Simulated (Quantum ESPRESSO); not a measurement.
## Fixed-spin-moment curve of TbTl

Wanted: E(M) for TbTl from a parallel start.

Program: Quantum ESPRESSO 7.5. Level of theory: PBE with U = 3.6 eV on Tb f (atomic projectors); plane waves with SSSP 1.3 efficiency PBE potentials, no spin-orbit coupling. Results are calculated unless marked as measured.

### 1. Starting point

Symmetry: Pm-3m, No. 221, cubic system. The conventional cell has a = 3.760 Å, b = 3.760 Å, c = 3.760 Å, α = 90.00°, β = 90.00°, γ = 90.00°. Nearest to Tb lie 8 Tl at 3.26 Å. Tl has 8 Tb at 3.26 Å nearest. Farther neighbours are not listed.

The cell comes from the Crystallography Open Database.

The settings of this session are cheaper than careful work needs (see the inputs), so it shows what such settings give, not the properties of the crystal.

### 2. No moment imposed

pw.in reads:

```
&CONTROL
  calculation = 'scf'
  prefix = 'pwscf'
  outdir = './tmp'
  pseudo_dir = './pseudo'
  disk_io = 'nowf'
  tprnfor = .true.
  tstress = .true.
/
&SYSTEM
  ibrav = 0
  celldm(1) = 8
  nat = 2
  ntyp = 2
  ecutwfc = 50
  ecutrho = 400
  nbnd = 26
  occupations = 'smearing'
  smearing = 'fd'
  degauss = 0.03674932
  nspin = 2
  starting_magnetization(1) = 0.3158
  starting_magnetization(2) = 0
/
&ELECTRONS
  conv_thr = 2d-07
  electron_maxstep = 150
  mixing_beta = 0.3
/
ATOMIC_SPECIES
Tb    158.9254 Tb.paw.z_19.atompaw.wentzcovitch.v1.2.upf
Tl    204.3800 Tl_pbe_v1.2.uspp.F.UPF
CELL_PARAMETERS alat
   0.8881712785741    0.0000000000000    0.0000000000000
   0.0000000000000    0.8881712785741    0.0000000000000
   0.0000000000000    0.0000000000000    0.8881712785741
ATOMIC_POSITIONS crystal
Tb      0.0000000000    0.0000000000    0.0000000000
Tl      0.5000000000    0.5000000000    0.5000000000
K_POINTS automatic
8 8 8 0 0 0
HUBBARD {atomic}
U Tb-4f 3.6000
```

The run is started by

```console
> OMP_NUM_THREADS=1 mpirun -n 2 pw.x -nk 2 -in pw.in > pw.out
```

The log of the run:

```text
Program PWSCF v.7.5 starts

     file Tb.paw.z_19.atompaw.wentzcovitch.v1.2.upf: wavefunction(s)  6S 0P 5D 0D 4F 0F renormalized
     Message from routine setup:
     using ibrav=0 with symmetry is DISCOURAGED, use correct ibrav instead

     K-points division:     npool     =       2
     Subspace diagonalization in iterative solution of the eigenvalue problem:

     G-vector sticks info
     --------------------
     sticks:   dense  smooth     PW     G-vecs:    dense   smooth      PW
     Sum        1605     793    241                48489    17071    2945

     Using Slab Decomposition

     bravais-lattice index     =            0
     lattice parameter (alat)  =       8.0000  a.u.
     unit-cell volume          =     358.7238 (a.u.)^3
     number of atoms/cell      =            2
     number of atomic types    =            2
     number of electrons       =        32.00
     number of Kohn-Sham states=           26
     kinetic-energy cutoff     =      50.0000  Ry
     charge density cutoff     =     400.0000  Ry
     scf convergence threshold =      2.0E-07
     mixing beta               =       0.3000
     number of iterations used =            8  plain     mixing
     Exchange-correlation= SLA  PW   PBE  PBE
                           (   1   4   3   4   0   0   0)
     Hubbard projectors: atomic
     Hubbard parameters of DFT+U (Dudarev formulation) in eV:
     U(Tb-4f) =  3.6000

     Internal variables: lda_plus_u =T, lda_plus_u_kind = 0

     Internal variables: orbital_resolved =F, hub_pot_fix =F, apply_U = F

     celldm(1)=   8.000000  celldm(2)=   0.000000  celldm(3)=   0.000000
     celldm(4)=   0.000000  celldm(5)=   0.000000  celldm(6)=   0.000000

     crystal axes: (cart. coord. in units of alat)
               a(1) = (   0.888171   0.000000   0.000000 )
               a(2) = (   0.000000   0.888171   0.000000 )
               a(3) = (   0.000000   0.000000   0.888171 )

     reciprocal axes: (cart. coord. in units 2 pi/alat)
               b(1) = (  1.125909  0.000000  0.000000 )
               b(2) = (  0.000000  1.125909  0.000000 )
               b(3) = (  0.000000  0.000000  1.125909 )

     PseudoPot. # 1 for Tb read from file:
     Tb.paw.z_19.atompaw.wentzcovitch.v1.2.upf
     Pseudo is Projector augmented-wave + core cor, Zval = 19.0
     Generated using ATOMPAW code
     Shape of augmentation charge: BESSEL
     Using radial grid of 1111 points,  8 beta functions with:
                l(1) =   0
                l(2) =   0
                l(3) =   1
                l(4) =   1
                l(5) =   2
                l(6) =   2
                l(7) =   3
                l(8) =   3
     Q(r) pseudized with 0 coefficients

     PseudoPot. # 2 for Tl read from file:
     Tl_pbe_v1.2.uspp.F.UPF
     Pseudo is Ultrasoft + core correction, Zval = 13.0
     Generated by new atomic code, or converted to UPF format
     Using radial grid of  899 points,  6 beta functions with:
                l(1) =   0
                l(2) =   0
                l(3) =   1
                l(4) =   1
                l(5) =   2
                l(6) =   2
     Q(r) pseudized with  6 coefficients,  rinner =    1.100   1.100   1.100
                                                       1.100   1.100

     atomic species   valence    mass     pseudopotential
     Tb               19.00   158.92540     Tb( 1.00)
     Tl               13.00   204.38000     Tl( 1.00)

     Starting magnetic structure
     atomic species   magnetization
     Tb              0.316
     Tl              0.000

     48 Sym. Ops., with inversion, found

   Cartesian axes

     site n.     atom                  positions (alat units)
         1        Tb     tau(   1) = (   0.0000000   0.0000000   0.0000000  )
         2        Tl     tau(   2) = (   0.4440856   0.4440856   0.4440856  )

     number of k points=    35  Fermi-Dirac smearing, width (Ry)=  0.0367
                       cart. coord. in units 2pi/alat
        k(    1) = (   0.0000000   0.0000000   0.0000000), wk =   0.0019531
        k(    2) = (   0.0000000   0.0000000   0.1407386), wk =   0.0117188
        k(    3) = (   0.0000000   0.0000000   0.2814772), wk =   0.0117188
        k(    4) = (   0.0000000   0.0000000   0.4222159), wk =   0.0117188
        k(    5) = (   0.0000000   0.0000000  -0.5629545), wk =   0.0058594
        [... 30 further k-points ...]

     Dense  grid:    48489 G-vectors     FFT dimensions: (  45,  45,  45)

     Smooth grid:    17071 G-vectors     FFT dimensions: (  32,  32,  32)

     Generating pointlists ...
     new r_m :   0.3173 (alat units)  2.5383 (a.u.) for type    1
     new r_m :   0.3173 (alat units)  2.5383 (a.u.) for type    2

     Initial potential from superposition of free atoms

     starting charge      31.9907, renormalised to      32.0000

     negative rho (up, down):  2.533E-02 2.552E-02

     STARTING HUBBARD OCCUPATIONS:

     =================== HUBBARD OCCUPATIONS ===================
     ------------------------ ATOM    1 ------------------------
     Tr[ns(  1)] (up, down, total) =   7.00000  1.00000  8.00000
     Atomic magnetic moment for atom   1 =   6.00000
     [... lines left out ...]
     Number of occupied Hubbard levels =    8.0000

     Atomic wfc used for Hubbard projectors are NOT orthogonalized

     Starting wfcs are   41 randomized atomic wfcs
     Checking if some PAW data can be deallocated...

     Self-consistent Calculation

     iteration #  1     ecut=    50.00 Ry     beta= 0.30
     Davidson diagonalization with overlap
     ethr =  1.00E-02,  avg # of iterations =  3.2

     =================== HUBBARD OCCUPATIONS ===================
     ------------------------ ATOM    1 ------------------------
     Tr[ns(  1)] (up, down, total) =   7.01307  2.46810  9.48117
     Atomic magnetic moment for atom   1 =   4.54497
     [... lines left out ...]
     Number of occupied Hubbard levels =    9.4812

     negative rho (up, down):  2.563E-02 2.568E-02

     total energy              =    -873.15844538 Ry
     estimated scf accuracy    <       0.97454684 Ry

     total magnetization       =     5.13 Bohr mag/cell
     absolute magnetization    =     5.13 Bohr mag/cell

     iteration #  2     ecut=    50.00 Ry     beta= 0.30
     Davidson diagonalization with overlap
     ethr =  3.05E-03,  avg # of iterations =  3.2

     negative rho (up, down):  2.570E-02 2.571E-02

     total energy              =    -873.29518395 Ry
     estimated scf accuracy    <       5.11567178 Ry

     total magnetization       =     6.61 Bohr mag/cell
     absolute magnetization    =     6.64 Bohr mag/cell

     iteration #  3     ecut=    50.00 Ry     beta= 0.30
     Davidson diagonalization with overlap
     ethr =  3.05E-03,  avg # of iterations =  2.1

     negative rho (up, down):  2.555E-02 2.561E-02

     total energy              =    -873.70660537 Ry
     estimated scf accuracy    <       0.36645915 Ry

     total magnetization       =     6.77 Bohr mag/cell
     absolute magnetization    =     6.78 Bohr mag/cell

     [... further iterations left out ...]

     iteration # 33     ecut=    50.00 Ry     beta= 0.30
     Davidson diagonalization with overlap
     ethr =  1.02E-08,  avg # of iterations =  2.2

     negative rho (up, down):  2.689E-02 2.669E-02

     total energy              =    -873.80756803 Ry
     estimated scf accuracy    <       0.00001640 Ry

     total magnetization       =     6.19 Bohr mag/cell
     absolute magnetization    =     6.21 Bohr mag/cell

     iteration # 34     ecut=    50.00 Ry     beta= 0.30
     Davidson diagonalization with overlap
     ethr =  1.02E-08,  avg # of iterations =  2.5

     negative rho (up, down):  2.689E-02 2.669E-02

     total energy              =    -873.80748835 Ry
     estimated scf accuracy    <       0.00000785 Ry

     total magnetization       =     6.19 Bohr mag/cell
     absolute magnetization    =     6.21 Bohr mag/cell

     iteration # 35     ecut=    50.00 Ry     beta= 0.30
     Davidson diagonalization with overlap
     ethr =  1.02E-08,  avg # of iterations =  3.4

     negative rho (up, down):  2.689E-02 2.669E-02

     total energy              =    -873.80758916 Ry
     estimated scf accuracy    <       0.00000050 Ry

     total magnetization       =     6.20 Bohr mag/cell
     absolute magnetization    =     6.22 Bohr mag/cell

     iteration # 36     ecut=    50.00 Ry     beta= 0.30
     Davidson diagonalization with overlap
     ethr =  1.57E-09,  avg # of iterations =  3.6

     negative rho (up, down):  2.689E-02 2.669E-02

     Magnetic moment per site  (integrated on atomic sphere of radius R)
     atom   1 (R=0.317)  charge= 17.0601  magn=  6.0605
     atom   2 (R=0.317)  charge= 11.8250  magn= -0.0011

     End of self-consistent calculation

     =================== HUBBARD OCCUPATIONS ===================
     ------------------------ ATOM    1 ------------------------
     Tr[ns(  1)] (up, down, total) =   7.01458  1.14432  8.15890
     Atomic magnetic moment for atom   1 =   5.87025
     [... lines left out ...]
     Number of occupied Hubbard levels =    8.1589

     [... lines left out ...]
     the Fermi energy is    13.9098 ev

!    total energy              =    -873.80760701 Ry
     estimated scf accuracy    <       0.00000011 Ry
     smearing contrib. (-TS)   =      -0.19672064 Ry
     internal energy E=F+TS    =    -873.61088637 Ry

     The total energy is F=E-TS. E is the sum of the following terms:
     one-electron contribution =    -138.40315678 Ry
     hartree contribution      =      93.82766855 Ry
     xc contribution           =     -88.00478931 Ry
     ewald contribution        =    -267.39268640 Ry
     Hubbard energy            =       0.12143494 Ry
     one-center paw contrib.   =    -473.75935736 Ry

     total magnetization       =     6.20 Bohr mag/cell
     absolute magnetization    =     6.22 Bohr mag/cell

     convergence has been achieved in  36 iterations

     negative rho (up, down):  2.689E-02 2.669E-02

     Forces acting on atoms (cartesian axes, Ry/au):

     atom    1 type  1   force =     0.00000000    0.00000000    0.00000000
     atom    2 type  2   force =     0.00000000    0.00000000    0.00000000

     Total force =     0.000000     Total SCF correction =     0.000000

     Computing stress (Cartesian axis) and pressure

     negative rho (up, down):  2.689E-02 2.669E-02
          total   stress  (Ry/bohr**3)                   (kbar)     P=       47.39
   0.00032214   0.00000000   0.00000000           47.39        0.00        0.00
   0.00000000   0.00032214   0.00000000            0.00       47.39        0.00
   0.00000000   0.00000000   0.00032214            0.00        0.00       47.39

=------------------------------------------------------------------------------=
   JOB DONE.
=------------------------------------------------------------------------------=
```

It took 2.4 min on 2 MPI ranks of Intel Xeon Platinum 8488C (Sapphire Rapids), shared host; peak memory 0.67 GiB; 4.9 min of CPU time.

Spin moment in the atom's sphere by atom:

```
atom  spin moment in the atom's sphere (μB)
 Tb1                                   6.06
 Tl2                                   0.00
```

Read from the output:

```yaml
smearing_term_ts: 2.677 eV
pressure: 4.739 GPa
magnetization: 6.2 μB
absolute_magnetization: 6.221 μB
final_state: ferromagnetic
```

### 3. Moment fixed at 0 μB

The two spin channels are filled to separate Fermi energies, so that the total moment meets the target. Half of the up one less the down one is the slope dE/dM.

pw.in, as its differences from that of step 2:

```diff
@@ -16,3 +16,3 @@
   ecutrho = 400
-  nbnd = 26
+  nbnd = 27
   occupations = 'smearing'
@@ -21,4 +21,5 @@
   nspin = 2
-  starting_magnetization(1) = 0.3158
+  starting_magnetization(1) = 0.0158
   starting_magnetization(2) = 0
+  tot_magnetization = 0
 /
```

The log of the run:

```text
     [... lines left out ...]
Program PWSCF v.7.5 starts
     [... lines left out ...]
     number of atoms/cell      =            2
     [... lines left out ...]
     number of electrons       =        32.00 (up:  16.00, down:  16.00)
     number of Kohn-Sham states=           27
     kinetic-energy cutoff     =      50.0000  Ry
     charge density cutoff     =     400.0000  Ry
     scf convergence threshold =      2.0E-07
     [... lines left out ...]
     48 Sym. Ops., with inversion, found
     [... lines left out ...]
     number of k points=    35  Fermi-Dirac smearing, width (Ry)=  0.0367
     [... lines left out ...]
     iteration # 56     ecut=    50.00 Ry     beta= 0.30
     [... lines left out ...]
     Magnetic moment per site  (integrated on atomic sphere of radius R)
     atom   1 (R=0.317)  charge= 17.2056  magn= -0.0011
     atom   2 (R=0.317)  charge= 11.8168  magn=  0.0002
     [... lines left out ...]
     Tr[ns(  1)] (up, down, total) =   4.34556  4.34723  8.69279
     [... lines left out ...]
     the spin up/dw Fermi energies are    13.6854   13.6839 ev
!    total energy              =    -873.30519037 Ry
     estimated scf accuracy    <       0.00000017 Ry
     smearing contrib. (-TS)   =      -0.40641053 Ry
     [... lines left out ...]
     total magnetization       =     0.00 Bohr mag/cell
     absolute magnetization    =     0.00 Bohr mag/cell
     convergence has been achieved in  56 iterations
     [... lines left out ...]
     Total force =     0.000000     Total SCF correction =     0.000000
     [... lines left out ...]
          total   stress  (Ry/bohr**3)                   (kbar)     P=       53.54
     [... lines left out ...]
```

Run time: 3.1 min. Hardware: 2 MPI ranks; peak memory 0.67 GiB.

This step gave:

```
magnetization                                 : 0 μB
absolute magnetization                        : 0 μB
half the difference of the two Fermi energies : 0.8 meV
largest moment                                : 0 μB
```

### 4. Moment fixed at 0.837 μB

pw.in, as its differences from that of step 3:

```diff
@@ -16,3 +16,3 @@
   ecutrho = 400
-  nbnd = 27
+  nbnd = 28
   occupations = 'smearing'
@@ -21,5 +21,5 @@
   nspin = 2
-  starting_magnetization(1) = 0.0158
+  starting_magnetization(1) = 0.0441
   starting_magnetization(2) = 0
-  tot_magnetization = 0
+  tot_magnetization = 0.837
 /
```

The log of the run:

```text
     [... lines left out ...]
Program PWSCF v.7.5 starts
     [... lines left out ...]
     number of atoms/cell      =            2
     [... lines left out ...]
     number of electrons       =        32.00 (up:  16.42, down:  15.58)
     number of Kohn-Sham states=           28
     kinetic-energy cutoff     =      50.0000  Ry
     charge density cutoff     =     400.0000  Ry
     scf convergence threshold =      2.0E-07
     [... lines left out ...]
     48 Sym. Ops., with inversion, found
     [... lines left out ...]
     number of k points=    35  Fermi-Dirac smearing, width (Ry)=  0.0367
     [... lines left out ...]
     iteration # 37     ecut=    50.00 Ry     beta= 0.30
     [... lines left out ...]
     Magnetic moment per site  (integrated on atomic sphere of radius R)
     atom   1 (R=0.317)  charge= 17.2500  magn=  2.8437
     atom   2 (R=0.317)  charge= 11.7846  magn= -0.6294
     [... lines left out ...]
     Tr[ns(  1)] (up, down, total) =   6.08610  2.46245  8.54856
     [... lines left out ...]
     the spin up/dw Fermi energies are    11.9707   15.1123 ev
!    total energy              =    -873.36243631 Ry
     estimated scf accuracy    <       0.00000004 Ry
     smearing contrib. (-TS)   =      -0.32336261 Ry
     [... lines left out ...]
     total magnetization       =     0.84 Bohr mag/cell
     absolute magnetization    =     5.78 Bohr mag/cell
     convergence has been achieved in  37 iterations
     [... lines left out ...]
     Total force =     0.000000     Total SCF correction =     0.000000
     [... lines left out ...]
          total   stress  (Ry/bohr**3)                   (kbar)     P=      110.34
     [... lines left out ...]
```

Elapsed: 2.2 min, on 2 MPI ranks; peak memory 0.67 GiB.

Spin moment in the atom's sphere by atom:

| atom | spin moment in the atom's sphere (μB) |
| --- | --- |
| Tb1 | 2.84 |
| Tl2 | -0.63 |

Numbers from this step:

```
magnetization                                 : 0.837 μB
absolute magnetization                        : 5.784 μB
half the difference of the two Fermi energies : -1571 meV
```

### 5. Moment fixed at 1.674 μB

pw.in, as its differences from that of step 4:

```diff
@@ -21,5 +21,5 @@
   nspin = 2
-  starting_magnetization(1) = 0.0441
+  starting_magnetization(1) = 0.0881
   starting_magnetization(2) = 0
-  tot_magnetization = 0.837
+  tot_magnetization = 1.674
 /
```

The log of the run:

```text
     [... lines left out ...]
Program PWSCF v.7.5 starts
     [... lines left out ...]
     number of atoms/cell      =            2
     [... lines left out ...]
     number of electrons       =        32.00 (up:  16.84, down:  15.16)
     number of Kohn-Sham states=           28
     kinetic-energy cutoff     =      50.0000  Ry
     charge density cutoff     =     400.0000  Ry
     scf convergence threshold =      2.0E-07
     [... lines left out ...]
     48 Sym. Ops., with inversion, found
     [... lines left out ...]
     number of k points=    35  Fermi-Dirac smearing, width (Ry)=  0.0367
     [... lines left out ...]
     iteration # 41     ecut=    50.00 Ry     beta= 0.30
     [... lines left out ...]
     Magnetic moment per site  (integrated on atomic sphere of radius R)
     atom   1 (R=0.317)  charge= 17.2396  magn=  4.0172
     atom   2 (R=0.317)  charge= 11.7824  magn= -0.7365
     [... lines left out ...]
     Tr[ns(  1)] (up, down, total) =   6.69929  1.74869  8.44798
     [... lines left out ...]
     the spin up/dw Fermi energies are    11.4360   15.4099 ev
!    total energy              =    -873.47525382 Ry
     estimated scf accuracy    <          6.5E-09 Ry
     smearing contrib. (-TS)   =      -0.24014584 Ry
     [... lines left out ...]
     total magnetization       =     1.67 Bohr mag/cell
     absolute magnetization    =     7.43 Bohr mag/cell
     convergence has been achieved in  41 iterations
     [... lines left out ...]
     Total force =     0.000000     Total SCF correction =     0.000000
     [... lines left out ...]
          total   stress  (Ry/bohr**3)                   (kbar)     P=      125.06
     [... lines left out ...]
```

Elapsed: 2.4 min, on 2 MPI ranks; peak memory 0.69 GiB.

This step gave:

```yaml
magnetization: 1.674 μB
absolute_magnetization: 7.432 μB
half_the_difference_of_the_two_fermi_energies: -1987 meV
largest_moment: 4.017 μB
```

[end of part 1 of 2]

[Logs and program files are shortened in this print: banners, set-up blocks, solver, clock and traceback lines can be left out without a mark of their own.]

[Logs are printed without paths, hosts, clocks, repeated set-up lines and the standing remarks that a program may print on its own settings, such as how far it seeks lower states.]

[Hosts, paths, dates, database ids (printed as entryN), source tags and the programs' standing remarks are cut or masked in the printed files.]

[Where a cell is said to come from a database of computed structures, the database is the Materials Project.]
